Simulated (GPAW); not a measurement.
# KCl (Pm-3m): G0W0 on several meshes in GPAW

How does the mesh move the gap of KCl (Pm-3m)?

Calculated with GPAW 26.7.0; LDA and many-body steps on it, plane waves.

Report form: the programs' logs are mostly left out.

**1. The structure**

The structure is cubic, space group Pm-3m (No. 221). Conventional cell: a = 3.839 Å, b = 3.839 Å, c = 3.839 Å, α = 90.00°, β = 90.00°, γ = 90.00°. K has 8 Cl at 3.32 Å nearest. Nearest to Cl lie 8 K at 3.32 Å. Farther neighbours and most contacts between anions are not listed.

Structure file:

```xyz
2
Lattice="3.8392 0.0000 0.0000 0.0000 3.8392 0.0000 0.0000 0.0000 3.8392" Properties=species:S:1:pos:R:3 pbc="T T T"
K     0.0000    0.0000    0.0000
Cl    1.9196    1.9196    1.9196
```

The cell and positions are those that the Materials Project relaxed with its own functionals (PBE, PBE+U or r2SCAN), kept fixed. This is not the form that KCl usually takes at ambient conditions.

**2. Empty states on the mesh, 4×4×4 mesh, 373 bands**

This step: GPAW 26.7.0; DFT, LDA, plane waves, PAW.

The sums over transitions need many empty states on a uniform mesh; this step solves for them.

run.py reads:

```python
import json
import numpy as np
from gpaw.mpi import world
from gpaw import GPAW

calc = GPAW('gs.gpw').fixed_density(kpts={'size': (4, 4, 4), 'gamma': True},
    parallel={'domain': 1, 'band': 1},
    txt='nscf.txt')
calc.diagonalize_full_hamiltonian(nbands=373)
calc.write('full.gpw', mode='all')
res = {}
kpts = calc.get_ibz_k_points()
res['kpts'] = kpts
res['eigenvalues'] = [calc.get_eigenvalues(kpt=k) for k in range(len(kpts))]
res['n_electrons'] = calc.get_number_of_electrons()

if world.rank == 0:
    with open('result.json', 'w') as f:
        json.dump(res, f, default=lambda x: x.tolist())
```

Started as:

```console
$ mpirun -n 4 gpaw python run.py
```

It took 11 s on 4 MPI ranks of Arm Neoverse V1, shared host; peak memory 1.1 GiB; 45 s of CPU time.

This step gave:

* gap: 4.368 eV
* k of the valence top: 0.5, 0.5, 0
* k of the conduction bottom: 0, 0, 0
* least direct gap: 4.581 eV
* k points computed: 10
* lowest point of the top converged band, above the valence top: 192.6978 eV

On this mesh the gap is 4.368 eV.

**3. 4×4×4**

Now the one-shot GW correction: screening in the RPA, then the self-energy of the levels asked for.

This step: G0W0 on LDA, plane waves, PAW.

run.py reads:

```python
import json
import numpy as np
from gpaw.mpi import world
from gpaw.response.g0w0 import G0W0

gw = G0W0('full.gpw',
    filename='gw',
    kpts=[0, 7],
    bands=(6, 10),
    ecut=60,
    nbands=59,
    integrate_gamma='WS',
    ppa=True)
gw.calculate()
res = {mode: {k: v for k, v in r.items() if k != 'sigma_eskwn'}
       for mode, r in gw.all_results.items()}

if world.rank == 0:
    with open('result.json', 'w') as f:
        json.dump(res, f, default=lambda x: x.tolist())
```

Started as:

```console
$ mpirun -n 4 gpaw python run.py
```

It took 12 s on 4 MPI ranks; peak memory 0.94 GiB; 46 s of CPU time.

Numbers from this step:

```yaml
g0w0_gap_on_the_points_computed: 7.008 eV
least_direct_g0w0_gap_on_the_computed_points: 7.255 eV
z_at_the_valence_top: 0.8134
z_at_the_conduction_bottom: 0.8686
starting_gap_on_the_mesh: 4.368 eV
k_of_the_valence_top: 0.5, 0.5, 0
k_of_the_conduction_bottom: 0, 0, 0
```

The gap on the mesh goes from 4.37 eV to 7.01 eV, a correction of +2.64 eV.

**4. Empty states on the mesh, 6×6×6 mesh, 69 bands**

This step: DFT, LDA, plane waves, PAW.

run.py reads:

```python
import json
import numpy as np
from gpaw.mpi import world
from gpaw import GPAW

calc = GPAW('gs.gpw').fixed_density(kpts={'size': (6, 6, 6), 'gamma': True},
    nbands=80,
    convergence={'bands': 69},
    txt='nscf.txt')
calc.write('full.gpw', mode='all')
res = {}
kpts = calc.get_ibz_k_points()
res['kpts'] = kpts
res['eigenvalues'] = [calc.get_eigenvalues(kpt=k) for k in range(len(kpts))]
res['n_electrons'] = calc.get_number_of_electrons()

if world.rank == 0:
    with open('result.json', 'w') as f:
        json.dump(res, f, default=lambda x: x.tolist())
```

Started as:

```console
$ mpirun -n 4 gpaw python run.py
```

It took 13 s on 4 MPI ranks; peak memory 0.65 GiB; 51 s of CPU time.

Numbers from this step:

```
gap                                                           : 4.368 eV
k of the valence top                                          : 0.5, 0.5, 0
k of the conduction bottom                                    : 0, 0, 0
least direct gap                                              : 4.581 eV
k points computed                                             : 20
lowest point of the top converged band, above the valence top : 53.6496 eV
```

On this mesh the gap is 4.368 eV.

**5. 6×6×6**

This step: G0W0 on LDA, plane waves, PAW.

run.py reads:

```python
import json
import numpy as np
from gpaw.mpi import world
from gpaw.response.g0w0 import G0W0

gw = G0W0('full.gpw',
    filename='gw',
    kpts=[0, 16],
    bands=(6, 10),
    ecut=60,
    nbands=59,
    integrate_gamma='WS',
    ppa=True)
gw.calculate()
res = {mode: {k: v for k, v in r.items() if k != 'sigma_eskwn'}
       for mode, r in gw.all_results.items()}

if world.rank == 0:
    with open('result.json', 'w') as f:
        json.dump(res, f, default=lambda x: x.tolist())
```

Started as:

```console
$ mpirun -n 4 gpaw python run.py
```

Wall time 34 s (4 MPI ranks); peak memory 1.2 GiB; 2.3 min of CPU time.

Numbers from this step:

```
G0W0 gap on the points computed              : 6.988 eV
least direct G0W0 gap on the computed points : 7.234 eV
Z at the valence top                         : 0.8119
Z at the conduction bottom                   : 0.8690
starting gap on the mesh                     : 4.368 eV
k of the valence top                         : 0.5, 0.5, 0
k of the conduction bottom                   : 0, 0, 0
```

Against G0W0 in GPAW (4×4×4 mesh, 59 bands, screening to 60 eV, Godby-Needs plasmon pole), the gap moves by −0.020 eV.

**6. The runs together**

Times are wall times on 4 MPI ranks of Arm Neoverse V1, shared host, good to a factor of about two.

| run | mesh | bands | screening cutoff (eV) | DFT gap (eV) | gap on the mesh (eV) | direct (eV) | time |
| --- | --- | --- | --- | --- | --- | --- | --- |
| 4×4×4 | 4×4×4 | 59 | 60 | 4.368 | 7.008 | 7.255 | 12 s |
| 6×6×6 | 6×6×6 | 59 | 60 | 4.368 | 6.988 | 7.234 | 34 s |

**7. What came out**

```json
{
 "4×4×4": "7.008 eV",
 "6×6×6": "6.988 eV",
 "known limits": "not at the basis limit; coarse k mesh"
}
```

**Reading.** 6×6×6: −0.020 eV against 4×4×4. Bands and cutoff are finite, so the gap is not at the basis limit. The miss can reach some tenths of an eV and take either sign; the mesh is an error of its own. These stock PAW sets were not made for GW. In the G0W0 runs levels were corrected at 2 k points alone, so a gap called «on the mesh» is the least over those, and an edge elsewhere would be missed. The 4×4×4 mesh is coarse for this cell, which bears on the long-range parts of exchange and screening.

[Paths, hosts, dates, memory and timing lines, banners, echoed tables and standing remarks are left out of the program output.]

[Logs are printed without paths, hosts, clocks, repeated set-up lines and the standing remarks that a program may print on its own settings, such as how far it seeks lower states.]

[Runs of the session that timed out or met a known fault of the program may be left out.]

[Hosts, paths, dates, database ids (printed as entryN), source tags and the programs' standing remarks are cut or masked in the printed files.]
